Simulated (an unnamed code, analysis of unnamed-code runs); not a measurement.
# AlCl3 (C2/m): V_Cl (site 2), q = 0

One charge state (0) of a vacancy in AlCl3 (C2/m), run in a cell of 96 host atoms with 1 Cl taken out.

Main program and level: unnamed code; plane-wave PAW DFT, PBEsol; relaxation and single points of a defect supercell.

## 1. Set-up

The cell holds 95 atoms: 24 Al and 71 Cl. Cell: a = 15.698 Å, b = 11.866 Å, c = 13.156 Å, α = 81.7°, β = 102.6°, γ = 79.1°. It derives from AlCl3 (space group C2/m). Nearest the centre at fractional (0.477, 0.702, 0.395): Al51 at 2.32 Å, Al57 at 2.32 Å, Cl93 at 3.14 Å, Cl14 at 3.30 Å, Cl16 at 3.30 Å, Cl39 at 3.30 Å, Cl41 at 3.30 Å, Cl75 at 3.41 Å.

Known beforehand: the electronic dielectric constant, (3.40, 3.40, 3.03), and the static one, (6.45, 6.46, 3.66), computed on the host (DFPT, PBEsol, on the LDA cell), and a cell off the functional's own equilibrium shifts the ionic part.

The cell's shortest repeat is 11.9 Å.

The run is spin-polarised, with the moment locked to 1 μB.

## 2. Geometry, PBEsol

Each atom starts 0.08 Å or so off its site in a random direction. Forces are taken at the zone centre alone. The electron count is odd, so at least one spin is unpaired; this run locks the moment at 1 μB.

q0_M1.relax_smeared/input.yaml reads:

```yaml
crystal:
  lattice:
    - [11.86732138, 10.27623685, 0.00710038]
    - [-5.93366069, 10.27623685, -0.00355019]
    - [-1.9059097, 0.0, 6.29588]
  atoms:
    - { symbol: Al, position: [0.05554425, 0.11108849, 0.0] }
    - { symbol: Al, position: [0.05554425, 0.61108849, 0.0] }
    - { symbol: Al, position: [0.38887758, 0.27775516, 0.0] }
    - { symbol: Al, position: [0.38887758, 0.77775516, 0.0] }
    - { symbol: Al, position: [0.72221091, 0.44442182, 0.0] }
    - { symbol: Al, position: [0.72221091, 0.94442182, 0.0] }
    - { symbol: Al, position: [0.27778909, 0.05557818, 0.0] }
    - { symbol: Al, position: [0.27778909, 0.55557818, 0.0] }
    - { symbol: Al, position: [0.61112242, 0.22224484, 0.0] }
    - { symbol: Al, position: [0.61112242, 0.72224484, 0.0] }
    - { symbol: Al, position: [0.94445575, 0.38891151, 0.0] }
    - { symbol: Al, position: [0.94445575, 0.88891151, 0.0] }
    - { symbol: Cl, position: [0.2639311, 0.2360689, 0.78891446] }
    - { symbol: Cl, position: [0.2639311, 0.7360689, 0.78891446] }
    - { symbol: Cl, position: [0.59726443, 0.40273557, 0.78891446] }
    - { symbol: Cl, position: [0.59726443, 0.90273557, 0.78891446] }
    - { symbol: Cl, position: [0.93059776, 0.06940224, 0.78891446] }
    - { symbol: Cl, position: [0.93059776, 0.56940224, 0.78891446] }
    - { symbol: Cl, position: [0.06940224, 0.43059776, 0.21108554] }
    - { symbol: Cl, position: [0.06940224, 0.93059776, 0.21108554] }
    - { symbol: Cl, position: [0.40273557, 0.09726443, 0.21108554] }
    - { symbol: Cl, position: [0.40273557, 0.59726443, 0.21108554] }
    - { symbol: Cl, position: [0.7360689, 0.2639311, 0.21108554] }
    - { symbol: Cl, position: [0.7360689, 0.7639311, 0.21108554] }
    - { symbol: Cl, position: [0.30897185, 0.37068266, 0.21090902] }
    - { symbol: Cl, position: [0.30897185, 0.87068266, 0.21090902] }
    - { symbol: Cl, position: [0.64230518, 0.03734933, 0.21090902] }
    - { symbol: Cl, position: [0.64230518, 0.53734933, 0.21090902] }
    - { symbol: Cl, position: [0.97563851, 0.204016, 0.21090902] }
    - { symbol: Cl, position: [0.97563851, 0.704016, 0.21090902] }
    - { symbol: Cl, position: [0.14413116, 0.03552335, 0.78909098] }
    - { symbol: Cl, position: [0.14413116, 0.53552335, 0.78909098] }
    - { symbol: Cl, position: [0.47746449, 0.20219002, 0.78909098] }
    - { symbol: Cl, position: [0.47746449, 0.70219002, 0.78909098] }
    - { symbol: Cl, position: [0.81079783, 0.36885668, 0.78909098] }
    - { symbol: Cl, position: [0.81079783, 0.86885668, 0.78909098] }
    - { symbol: Cl, position: [0.02436149, 0.295984, 0.78909098] }
    - { symbol: Cl, position: [0.02436149, 0.795984, 0.78909098] }
    - { symbol: Cl, position: [0.35769482, 0.46265067, 0.78909098] }
    - { symbol: Cl, position: [0.35769482, 0.96265067, 0.78909098] }
    - { symbol: Cl, position: [0.69102815, 0.12931734, 0.78909098] }
    - { symbol: Cl, position: [0.69102815, 0.62931734, 0.78909098] }
    - { symbol: Cl, position: [0.18920217, 0.13114332, 0.21090902] }
    - { symbol: Cl, position: [0.18920217, 0.63114332, 0.21090902] }
    - { symbol: Cl, position: [0.52253551, 0.29780998, 0.21090902] }
    - { symbol: Cl, position: [0.52253551, 0.79780998, 0.21090902] }
    - { symbol: Cl, position: [0.85586884, 0.46447665, 0.21090902] }
    - { symbol: Cl, position: [0.85586884, 0.96447665, 0.21090902] }
  supercell: [1, 1, 2]
  defects: [{ vacancy: 33 }]
basis:
  ecutwfc: 420
  xc_grid: 2
hamiltonian:
  xc: pbesol
kpoints:
  mp_grid: { grid: [1, 1, 1] }
magnetization:
  spin_polarized: true
  initial_magnetization: 1
  spin_locking: { lock_magnetization: hard }
scf:
  occupations: { method: fermi_dirac, width: 0.01 }
  max_iter: 100
output:
  forces: true
  charged_corrections: { epsilon: [3.4, 3.4, 3.03], static_epsilon: [6.45, 6.46, 3.66] }
relax:
  f_tol: 0.01
  max_steps: 80
  random_displacement: { amplitude: 0.08, seed: 8 }
checkpoint:
  write: "../q0_M1.relax_smeared.run"
  compress: false
  write_wavefunctions: true
  write_every: 100000
```

Started as:

```console
$ dft run input.yaml --threads 4 --pin off --max-ram 7536MiB --backend cpu --events-out ev --progress --plain --runs-dir out
```

Numbers of over 12 decimals in the logs are rounded to 6 here.

The program printed:

```text
[... repeated set-up lines and file paths are left out, and long positions are rounded to six places ...]
Engine: dft, aarch64-unknown-linux-gnu
Pseudopotentials: kind: paw
Pseudopotential: Al, paw, valence charge 3, recommended cutoff 420 eV (normal), Al.paw
Pseudopotential: Cl, paw, valence charge 7, recommended cutoff 420 eV (normal), Cl.paw
Functional definition: PBEsol
  exchange = pbesol_x
  correlation = pbesol_c
Crystal: 95 atoms, lattice volume = 2303.791 Å³
Basis set: ecut = 420 eV, 45039 PW (Γ), exchange–correlation on 216×160×180 points (8 copies of the dense FFT grid, shifted against one another)
Bands: 380, of which v1, the nominal top of the filled ones, is band 285 counted from 1 (284 counted from 0)
Symmetry: 1 space group operations
k-points: 1
Non-local potential: Al, projectors of the file, l = 0: 2, l = 1: 2, l = 2: 1
Non-local potential: Cl, projectors of the file, l = 0: 2, l = 1: 2, l = 2: 2
PAW form: soft (Blöchl's): semilocal exchange-correlation on the pseudo side does not see the compensation charge
PAW frozen core: Al, regenerated for the run's functional, and the local potential with it (the file was generated under x = pbe(κ = 0.804, μ = 0.219515), c = pbe(β = 0.066725))
PAW frozen core: Cl, regenerated for the run's functional, and the local potential with it (the file was generated under x = pbe(κ = 0.804, μ = 0.219515), c = pbe(β = 0.066725))
PAW one-centre angular grid: Al, 110 points (default); XC on 64 Gauss nodes
PAW one-centre angular grid: Cl, 110 points (default); XC on 64 Gauss nodes
Starting moments: Σ|m| = 1 μB on 95 of 95 sites
Initial wavefunctions: pseudopotential atomic-orbital guess
Functional: x = pbesol(κ = 0.804, μ = 0.123457), c = pbesol(β = 0.046)
SCF iter   1: F=—  HF=-88056.040875 eV  |F-HF|=—  |Δ(HF+E_count)|=         —  Δρ=1.47e-2 (↑1.46e-2 ↓1.47e-2)  dr2=2.84e1  dr2_m=6.56e-2  M=1.000 μB ∫|m|=1.021 μB  β_m=0.30  ethr=3.10e-3  ⟨swp⟩=7.0  Hψ=3488  notcnv=0  defer=134
preconditioner: auto → Resta (q_TF=auto, 2.161 Å⁻¹)  ε∞=3.2  [insulator: Δε(μ)=1.308 eV  Ē_g=12.553 eV  σ=0.010 eV  W_gap=1.00  n_scr=394 (ndim 8)  ℏωp=18.5 eV  f_vac=0.071  D(μ)=0.00/eV (n_scr^D=0)  ε∞_Penn≈3.2]
spin=Collinear: Resta preconditioning applied to the charge; magnetization (m = ρ↑ − ρ↓) channel mixes plain (no charge-response kernel on spin).
SCF iter   2: F=—  HF=-88051.066851 eV  |F-HF|=—  |Δ(HF+E_count)|=    4.97e0  Δρ=9.89e-3 (↑9.78e-3 ↓9.89e-3)  dr2=1.14e1  dr2_m=3.52e-2  M=1.000 μB ∫|m|=1.022 μB  β_m=0.56  ethr=3.10e-3  ⟨swp⟩=2.0  Hψ=877  notcnv=0  defer=140
SCF iter   3: F=—  HF=-88047.943116 eV  |F-HF|=—  |Δ(HF+E_count)|=    3.12e0  Δρ=2.07e-3 (↑2.07e-3 ↓2.07e-3)  dr2=3.23e-1  dr2_m=1.50e-3  M=1.000 μB ∫|m|=1.090 μB  β_m=0.78  ethr=2.00e-3  ⟨swp⟩=2.5  Hψ=1020  notcnv=0  defer=180
SCF iter   4: F=—  HF=-88047.962565 eV  |F-HF|=—  |Δ(HF+E_count)|=   1.94e-2  Δρ=5.53e-4 (↑5.53e-4 ↓5.25e-4)  dr2=4.03e-2  dr2_m=4.82e-5  M=1.000 μB ∫|m|=1.049 μB  β_m=0.70  ethr=5.68e-5  ⟨swp⟩=4.0  Hψ=1237  notcnv=0  defer=181
SCF iter   5: F=—  HF=-88047.957240 eV  |F-HF|=—  |Δ(HF+E_count)|=   5.32e-3  Δρ=1.73e-4 (↑1.72e-4 ↓1.73e-4)  dr2=3.52e-3  dr2_m=1.05e-5  M=1.000 μB ∫|m|=1.043 μB  β_m=0.85  ethr=7.08e-6  ⟨swp⟩=2.5  Hψ=1163  notcnv=0  defer=182
SCF iter   6: F=—  HF=-88047.961661 eV  |F-HF|=—  |Δ(HF+E_count)|=   4.42e-3  Δρ=4.69e-5 (↑4.58e-5 ↓4.69e-5)  dr2=2.96e-4  dr2_m=5.33e-7  M=1.000 μB ∫|m|=1.038 μB  β_m=0.93  ethr=6.18e-7  ⟨swp⟩=2.5  Hψ=1015  notcnv=0  defer=182
SCF iter   7: F=—  HF=-88047.961423 eV  |F-HF|=—  |Δ(HF+E_count)|=   2.38e-4  Δρ=1.44e-5 (↑1.44e-5 ↓1.34e-5)  dr2=3.12e-5  dr2_m=8.88e-8  M=1.000 μB ∫|m|=1.038 μB  β_m=0.87  ethr=5.19e-8  ⟨swp⟩=2.5  Hψ=1149  notcnv=0  defer=182
SCF iter   8: F=—  HF=-88047.961437 eV  |F-HF|=—  |Δ(HF+E_count)|=   1.49e-5  Δρ=3.78e-6 (↑3.78e-6 ↓3.42e-6)  dr2=1.85e-6  dr2_m=1.95e-8  M=1.000 μB ∫|m|=1.038 μB  β_m=0.93  ethr=4.39e-10  ⟨swp⟩=2.0  Hψ=2361  notcnv=0
SCF iter   9: F=-88047.961440 eV  HF=-88047.961440 eV  |F-HF|=1.30e-7  |Δ(HF+E_count)|=   2.75e-6  Δρ=1.04e-6 (↑1.02e-6 ↓1.04e-6)  dr2=1.84e-7  dr2_m=4.85e-10  M=1.000 μB ∫|m|=1.038 μB  ethr=3.26e-10  ⟨swp⟩=3.5  Hψ=1763  notcnv=0
SCF 1 converged in 9 iterations: F = -88047.961440 eV  dr2 = 1.84e-7
  greatest PAW one-centre occupation: 0.911 electrons in one spin orbital (limit 2), on the Cl atom at site 92 (counted from 0), in its partial waves of l = 0
relax step   1: F+E_penalty+E_count = -88047.96144034 eV  Δ(F+E_penalty+E_count) = +0.000e0 eV  max|allowed force component| = 1.316e0 eV/Å  Δτ_max = 0.0000 Å  (9 SCF iters, dr2 threshold 2.50e-6 eV, accepted)
[... the SCF cycles and remarks between the steps are left out from here to the last step ...]
relax step   2: F+E_penalty+E_count = -88049.52393032 eV  Δ(F+E_penalty+E_count) = -1.562e0 eV  max|allowed force component| = 8.700e-1 eV/Å  Δτ_max = 0.1741 Å  (6 SCF iters, dr2 threshold 1.00e-4 eV, accepted)
relax step   3: F+E_penalty+E_count = -88050.35827670 eV  Δ(F+E_penalty+E_count) = -8.343e-1 eV  max|allowed force component| = 1.344e-1 eV/Å  Δτ_max = 0.2000 Å  (6 SCF iters, dr2 threshold 4.73e-5 eV, accepted)
relax step   4: F+E_penalty+E_count = -88050.37368610 eV  Δ(F+E_penalty+E_count) = -1.541e-2 eV  max|allowed force component| = 1.979e-1 eV/Å  Δτ_max = 0.0947 Å  (7 SCF iters, dr2 threshold 1.13e-6 eV, accepted)
relax step   5: F+E_penalty+E_count = -88050.37880199 eV  Δ(F+E_penalty+E_count) = -5.116e-3 eV  max|allowed force component| = 1.507e-1 eV/Å  Δτ_max = 0.0808 Å  (6 SCF iters, dr2 threshold 2.45e-6 eV, accepted)
relax step   6: F+E_penalty+E_count = -88050.38378784 eV  Δ(F+E_penalty+E_count) = -4.986e-3 eV  max|allowed force component| = 5.784e-2 eV/Å  Δτ_max = 0.0376 Å  (5 SCF iters, dr2 threshold 1.32e-5 eV, accepted)
relax step   7: F+E_penalty+E_count = -88050.38429497 eV  Δ(F+E_penalty+E_count) = -5.071e-4 eV  max|allowed force component| = 5.275e-3 eV/Å  Δτ_max = 0.0080 Å  (5 SCF iters, dr2 threshold 4.93e-7 eV, accepted)
iter 1 solved again at ethr=7.92e-12 eV; its pass at ethr=3.10e-3 eV (dr2=4.51e-8 eV) is discarded
SCF iter   1: F=—  HF=-88050.384295 eV  |F-HF|=—  |Δ(HF+E_count)|=         —  Δρ=5.93e-7 (↑5.84e-7 ↓5.93e-7)  dr2=4.51e-8  dr2_m=5.55e-10  M=1.000 μB ∫|m|=1.038 μB  β_m=0.30  ethr=7.92e-12  ⟨swp⟩=1.0  Hψ=2106  notcnv=0  defer=178
SCF iter   2: F=-88050.384295 eV  HF=-88050.384295 eV  |F-HF|=2.19e-8  |Δ(HF+E_count)|=   1.24e-8  Δρ=4.51e-7 (↑4.47e-7 ↓4.51e-7)  dr2=2.80e-8  dr2_m=3.20e-10  M=1.000 μB ∫|m|=1.038 μB  ethr=7.92e-12  ⟨swp⟩=2.5  Hψ=1315  notcnv=0
SCF 8 converged in 2 iterations: F = -88050.384295 eV  dr2 = 2.80e-8
relax step   8: F+E_penalty+E_count = -88050.38429498 eV  Δ(F+E_penalty+E_count) = -4.846e-9 eV  max|allowed force component| = 5.278e-3 eV/Å  Δτ_max = 0.0000 Å  (2 SCF iters, accepted)
NSCF: frozen V_eff on 1 k-points
the band table was solved once a step of the walk had ended and its energy, with any forces and stress, was formed, with the checks that follow a solve (3540 applications of the Hamiltonian). They found nothing against the state; [...]
SCF converged after 2 iterations
Magnetization: 1.0000 μB (285.0000 up, 284.0000 down)
Absolute magnetization: 1.0396 μB (∫|ρ↑−ρ↓|, with the PAW one-centre terms)
Spin contamination: 0.0021 ħ² per cell (⟨S²⟩ above its minimum at these occupations)
Per-site moments (μB) at R_I (Å): [(1.1301422072458863e-5, 0.957953), (5.829244313906844e-6, 0.957869), (1.671442683876374e-5, 0.957865), [... 92 left out ...]
Free energy (F): -88050.384295 eV
Harris-Foulkes:  -88050.384295 eV  (|F-HF|=2.19e-8)
Internal energy: -88050.384295 eV  (E = F + TS)
E sigma→0 (E₀):  -88050.384295 eV
Fermi energy:    4.604637 (↑ 5.060298, ↓ 3.178213) eV
--- Per-component energies (eV) ---
  E_band       = -2076.176928
  E_kinetic    = 12042.495283
  E_local      = -21570.148083  (includes V_loc(G=0)·N_el)
  E_nonlocal   = 2271.177234
  E_hartree    = 7199.372924
  E_xc         = -8481.802175
  E_vxc        = -9335.508948  (∫ρ·V_xc dr)
  E_paw        = -56469.931050  (= ΣΔE_a)
  E_vpaw       = 117.053494  (= ΣTr[D̂ρ^β])
  E_aug_tail   = 0.006624  (compensation charges beyond the density's cutoff)
  E_ewald      = -23047.583068
  E_core_change = 6.028016  (= ΣΔE_core)
  E_smearing   = -0.000000  (= −TS)
  E_closure    = 0.000000  (closes the sum)
  Σ components = -88050.384295   (vs F -88050.384295, Δ=0.00e0)
--- Forces (eV/Å), atoms counted from 1 ---
  atom   1  Al    -0.00043714    -0.00026253    -0.00042065
  atom   2  Al    -0.00019112    -0.00006979    -0.00043773
  [... 11 atoms left out ...]
  atom  14  Cl     0.00403276     0.00429273     0.00015506
  [... 1 atom left out ...]
  atom  16  Cl     0.00033216    -0.00304927    -0.00193693
  [... 21 atoms left out ...]
  atom  38  Cl     0.00080565    -0.00086443     0.00065272
  atom  39  Cl     0.00251747    -0.00228972    -0.00137620
  [... 1 atom left out ...]
  atom  41  Cl    -0.00527776    -0.00130760    -0.00047390
  [... 9 atoms left out ...]
  atom  51  Al    -0.00401245    -0.00216210     0.00110474
  [... 5 atoms left out ...]
  atom  57  Al     0.00367280     0.00124895     0.00145273
  [... 11 atoms left out ...]
  atom  69  Cl     0.00128339     0.00378211    -0.00203352
  [... 5 atoms left out ...]
  atom  75  Cl    -0.00235577     0.00002453    -0.00151834
  [... 17 atoms left out ...]
  atom  93  Cl    -0.00126817     0.00084595     0.00338908
  [... 2 atoms left out ...]
  max |Σ_I F_I| component: 4.03e-5 eV/Å
--- Band table (eV) ---
  k-point 0 ↑: bands = ["-13.4973", "-13.4414", "-13.2388", "-13.2371", [... 372 left out ...] "10.1889", "10.2161", "10.2354", "10.2681"]
  k-point 0 ↓: bands = ["-13.4964", "-13.4374", "-13.2374", "-13.2363", [... 372 left out ...] "10.2061", "10.2243", "10.2472", "10.2757"]
--- Relaxed structure (8 steps of the walk, 8 accepted, 0 SCFs on fresh bases) ---
  F+E_penalty+E_count = -88050.38429498 eV   max|allowed force component| = 5.278e-3 eV/Å
  atoms:
    - { symbol: Al, position: [0.054978, 0.111446, -0.000178] }
    - { symbol: Al, position: [0.054992, 0.611439, -0.000178] }
    [... 11 atoms left out ...]
    - { symbol: Cl, position: [0.280179, 0.731951, 0.392816] }
    [... 1 atom left out ...]
    - { symbol: Cl, position: [0.591292, 0.903999, 0.400365] }
    [... 21 atoms left out ...]
    - { symbol: Cl, position: [0.361587, 0.459164, 0.395409] }
    - { symbol: Cl, position: [0.365125, 0.960664, 0.400368] }
    [... 1 atom left out ...]
    - { symbol: Cl, position: [0.673633, 0.633901, 0.392634] }
    [... 9 atoms left out ...]
    - { symbol: Al, position: [0.399096, 0.776915, 0.510574] }
    [... 5 atoms left out ...]
    - { symbol: Al, position: [0.604317, 0.725194, 0.510326] }
    [... 11 atoms left out ...]
    - { symbol: Cl, position: [0.408157, 0.593515, 0.608860] }
    [... 5 atoms left out ...]
    - { symbol: Cl, position: [0.638134, 0.535611, 0.608436] }
    [... 17 atoms left out ...]
    - { symbol: Cl, position: [0.526595, 0.800447, 0.627074] }
    [... 2 atoms left out ...]
```

Elapsed: 5.6 min, on 4 threads of Arm Neoverse V1, shared host; peak memory 4.5 GiB.

Step by step:

```tsv
step	energy less that of the first step (eV)	largest force component (eV/Å)
1	0.0000	1.3160
2	-1.5625	0.8700
3	-2.3968	0.1344
4	-2.4122	0.1979
5	-2.4174	0.1507
6	-2.4223	0.0578
7	-2.4229	0.0053
8	-2.4229	0.0053
```

The atoms that moved most (Å, from the sites as typed, ahead of the random displacement, the mean shift of all atoms taken out):

```tsv
atom	dx	dy	dz	length
Cl93	-0.042	0.067	0.271	0.283
Cl14	0.231	0.123	-0.021	0.263
Cl41	-0.219	-0.133	-0.025	0.257
Al57	-0.130	-0.041	0.129	0.188
Al51	0.094	0.095	0.132	0.188
Cl16	-0.093	-0.050	0.074	0.129
Cl39	0.085	0.054	0.073	0.125
Cl94	-0.055	0.038	-0.086	0.109
```

The largest force component ends at 0.0053 eV/Å, within the tolerance of 0.01 eV/Å. The energy fell by 2.42 eV, counted from the randomly displaced start.

The atoms nearest to the centre after the run:

```tsv
atom	distance (Å)
Al57	2.315
Al51	2.330
Cl41	3.039
Cl14	3.045
Cl16	3.247
Cl39	3.257
Cl75	3.405
Cl69	3.408
Cl93	3.414
```

[end of part 1 of 2]

[Logs are printed without paths, hosts, clocks, repeated set-up lines and the standing remarks that a program may print on its own settings, such as how far it seeks lower states.]

[Hosts, paths, dates, database ids (printed as entryN), source tags and the programs' standing remarks are cut or masked in the printed files.]

[A defect's name tells the site on which it was built; relaxed atoms can leave that site.]

[For some hosts the program warned that the k-mesh of the response run may be too coarse for force constants and the static dielectric constant; such warnings are not shown here.]
